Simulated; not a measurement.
# One crystal, many levels of theory: MoS2 (layers cut from the bulk crystal)

Which level of theory is worth its cost for the gap of MoS2 (layers cut from the bulk crystal)?

Calculated with an electronic-structure code; density functionals, hybrids and G0W0, plane waves, PAW.

This is a report of a sequence of runs, with most program output left out.

## 1. The structure

The cell holds 6 atoms: 4 S and 2 Mo. Its edges and angles: a = 3.116 Å, b = 3.116 Å, c = 41.100 Å, α = 90.0°, β = 90.0°, γ = 120.0°. It derives from MoS2. Regions: layer 1, 3 atoms (2 S and 1 Mo); layer 2, 3 atoms (2 S and 1 Mo). Vacuum lies along c.

The structure was relaxed with PBEsol-D3(BJ). At the settings of the band run the largest force is still 0.10 eV/Å. The runs that relaxed it are not among those shown. The default PAW set here is soft_2. Its files were made with PBE. The Coulomb interaction is cut off across the vacuum.

## 2. PBEsol on the 9×9×1 mesh

Levels along a band path, at the cheap level, show where the edges lie and whether the meshes to come will hold them.

This step: DFT, PBEsol, plane waves, PAW.

input.yaml

```yaml
crystal:
  lattice:
    - [3.1159354134, 0.0, 0.0]
    - [-1.5579677067, 2.6984792245, 0.0]
    - [0.0, 0.0, 41.1]
  atoms:
    - { symbol: S, position: [0.75, 0.25, 0.3913035807] }
    - { symbol: Mo, position: [0.0833333333, 0.9166666667, 0.4293211698] }
    - { symbol: S, position: [0.75, 0.25, 0.4673199411] }
    - { symbol: S, position: [0.0833333333, 0.9166666667, 0.5326951637] }
    - { symbol: Mo, position: [0.4166666667, 0.5833333333, 0.5706364349] }
    - { symbol: S, position: [0.0833333333, 0.9166666667, 0.6086964193] }
  periodic: [true, true, false]
kpoints:
  mp_grid: { grid: [9, 9, 1] }
  band_path:
    path:
      - [0, 0, 0]
      - [0.5, 0, 0]
      - [0.3333333333333, 0.3333333333333, 0]
      - [0, 0, 0]
    npoints: 10
hamiltonian:
  xc: pbesol
scf:
  occupations: { method: fermi_dirac, width: 0.02 }
  n_extra_bands: 6
output:
  eigenvalues: true
  forces: true
  stress: true
  write_density: true
  write_potential: true
  elf: true
  volumetric_format: npy
```

The run is started by

```
$ dft run input.yaml --threads 3 --pin off --max-ram 92160MiB --backend cuda --events-out ev --progress --plain --runs-dir out --devices 1 --max-vram 13GiB
```

The job ended after 12 s (1 × NVIDIA H100 80GB HBM3 (shared by 6 runs) with 3 threads of AMD EPYC 7R13 (Zen 3), shared host; peak memory 1 GiB).

Numbers from this step:

```
filled bands                    : 26
gap                             : 0.9922 eV
valence top at                  : Γ
conduction bottom at            : k = (0.167, 0.167, 0.000)
least direct gap                : 1.770 eV
cell height                     : 41.10 Å
thickness between outer atoms   : 8.935 Å
ionisation potential (top face) : 5.278 eV
electron affinity (top face)    : 4.286 eV
```

The gap is indirect, with the least direct gap 0.78 eV higher.

## 3. PBEsol+SOC on the 9×9×1 mesh

Spin-orbit coupling can split or shift the edges; a non-collinear run measures by how much.

This step: DFT, PBEsol with spin-orbit coupling, plane waves, PAW.

input.yaml, the sections that differ from step 2:

```yaml
kpoints:
  mp_grid: { grid: [9, 9, 1] }
  band_path:
    path:
      - [0.0, 0.0, 0.0]
      - [0.5, 0.0, 0.0]
      - [0.3333333333, 0.3333333333, 0.0]
      - [0.1666666667, 0.1666666667, 0.0]
    npoints: 1
scf:
  occupations: { method: fermi_dirac, width: 0.02 }
  n_extra_bands: 12
magnetization:
  noncollinear: true
  spin_orbit: true
output:
  eigenvalues: true
  forces: true
  stress: true
# crystal, hamiltonian: as in step 2
```

The job ended after 11 s (1 × NVIDIA H100 80GB HBM3 (shared by 6 runs) with 3 threads; peak memory 1.1 GiB; 13 s of CPU time).

Numbers from this step:

```yaml
gap: 0.9674 eV
valence_top_at: Γ
conduction_bottom_at: k = (0.167, 0.167, 0.000)
least_direct_gap: 1.693 eV
cell_height: 41.10 Å
thickness_between_outer_atoms: 8.935 Å
ionisation_potential_top_face: 5.275 eV
electron_affinity_top_face: 4.307 eV
```

The gap stands −0.02 eV against PBEsol.

## 4. HSE06 on the 9×9×1 mesh

The screened hybrid is the usual rung above semilocal functionals: a quarter of exact exchange, cut off beyond a few ångström.

This step: DFT, HSE06, plane waves, PAW.

input.yaml, as its differences from that of step 3:

```diff
@@ -23,12 +23,7 @@
 hamiltonian:
-  xc: pbesol
+  xc: hse06
 scf:
-  occupations: { method: fermi_dirac, width: 0.02 }
-  n_extra_bands: 12
-magnetization:
-  noncollinear: true
-  spin_orbit: true
+  occupations: { method: fixed }
+  n_extra_bands: 6
 output:
   eigenvalues: true
-  forces: true
-  stress: true
```

Run time: 61 s. Hardware: 1 × NVIDIA H100 80GB HBM3 (shared by 6 runs) with 3 threads; peak memory 2.3 GiB; 69 s of CPU time.

Numbers from this step:

* gap: 1.607 eV
* valence top at: Γ
* conduction bottom at: k = (0.167, 0.167, 0.000)
* least direct gap: 2.264 eV
* ionisation potential (top face): 5.678 eV
* electron affinity (top face): 4.071 eV

The gap stands +0.61 eV against PBEsol.

## 5. G0W0@PBEsol, 9×9×1 mesh, 459 empty bands, screening to 70 eV

Now the one-shot GW correction: screening in the RPA, then the self-energy of the levels asked for.

This step: G0W0 on PBEsol, plane waves, PAW.

input.yaml, as its differences from that of step 4:

```diff
@@ -15,15 +15,12 @@
   mp_grid: { grid: [9, 9, 1] }
-  band_path:
-    path:
-      - [0.0, 0.0, 0.0]
-      - [0.5, 0.0, 0.0]
-      - [0.3333333333, 0.3333333333, 0.0]
-      - [0.1666666667, 0.1666666667, 0.0]
-    npoints: 1
 hamiltonian:
-  xc: hse06
+  xc: pbesol
 scf:
   occupations: { method: fixed }
-  n_extra_bands: 6
-output:
-  eigenvalues: true
+  convergence: { dr2_threshold: 1.0e-10 }
+gw:
+  n_empty_bands: 459
+  ecut_chi: 70.0
+  qp_bands: [v2, c2]
+  qp_kpoints: band_edges
+  screening: { model: contour_deformation }
```

It took 2.3 min on 1 × NVIDIA H100 80GB HBM3 (shared by 6 runs) with 3 threads; peak memory 2.3 GiB; 3.6 min of CPU time.

Numbers from this step:

| Quantity | Value |
| --- | --- |
| bands summed | 485 |
| plane waves in the screening matrix | 453 |
| G0W0 gap on the mesh | 1.634 eV |
| k of the valence top | 0, 0, 0 |
| k of the conduction bottom | 0.1111, 0.2222, 0 |
| starting gap on the mesh | 1.063 eV |
| least direct G0W0 gap on the computed points | 2.380 eV |

The gap on the mesh goes from 1.06 eV to 1.63 eV, a correction of +0.57 eV. Between the two edge states, bare exchange in place of the xc potential would open the gap by 5.00 eV, and correlation takes back 4.43 eV. The start differs from the 0.99 eV found before because this mesh misses an edge.

## 6. The ladder

Times are wall times on 1 × NVIDIA H100 80GB HBM3 (shared by 6 runs) with 3 threads of AMD EPYC 7R13 (Zen 3), shared host, good to a factor of about two. G0W0 rows are gaps on the mesh, lowered by the amount that the mesh misses the start's edges, a rough step that assumes the same correction there, and left as they are where G0W0 moved an edge. Each GW time includes its own self-consistent start, and the row with a band path holds that path's cost.

```csv
level,mesh,"empty bands, cutoff",gap (eV),least direct gap (eV),time
PBEsol,9×9×1,-,0.99,1.77,12 s
PBEsol+SOC,9×9×1,-,0.97,1.69,11 s
HSE06,9×9×1,-,1.61,2.26,61 s
G0W0@PBEsol,9×9×1,"459, 70 eV",1.56,-,2.3 min
```

## 7. Results

| Item | Value |
| --- | --- |
| PBEsol | 0.99 eV |
| PBEsol+SOC | 0.97 eV |
| HSE06 | 1.61 eV |
| G0W0@PBEsol | 1.56 eV (485 bands) |
| how G0W0 is read | gap on the mesh, lowered by the amount that the mesh misses the start's edges, a rough step that assumes the same correction there |
| known limits | not at the basis limit; coarse mesh for a sheet; no spin-orbit coupling |

In words: The lowest rung within 0.25 eV of G0W0@PBEsol is HSE06 (1.61 eV). Of the functionals, HSE06 lies nearest G0W0@PBEsol (+0.04 eV), at 0.45 times its time. Spin-orbit coupling changes the PBEsol gap by −0.02 eV; only rows marked SOC hold it. Bands and cutoff are finite, so the gap is not at the basis limit. The miss can reach some tenths of an eV and take either sign; the mesh is an error of its own. The mesh in the plane is coarse for a sheet; gap and any exciton binding can still move on denser ones.

[Paths, hosts, dates, memory and timing lines, banners, echoed tables and standing remarks are left out of the program output.]

[Logs are printed without paths, hosts, clocks, repeated set-up lines and the standing remarks that a program may print on its own settings, such as how far it seeks lower states.]

[Runs of the session that timed out or met a known fault of the program may be left out.]

[Cells called generated may have been cut or substituted from an entry of the Crystallography Open Database or the Materials Project.]

[Hosts, paths, dates, database ids (printed as entryN), source tags and the programs' standing remarks are cut or masked in the printed files.]
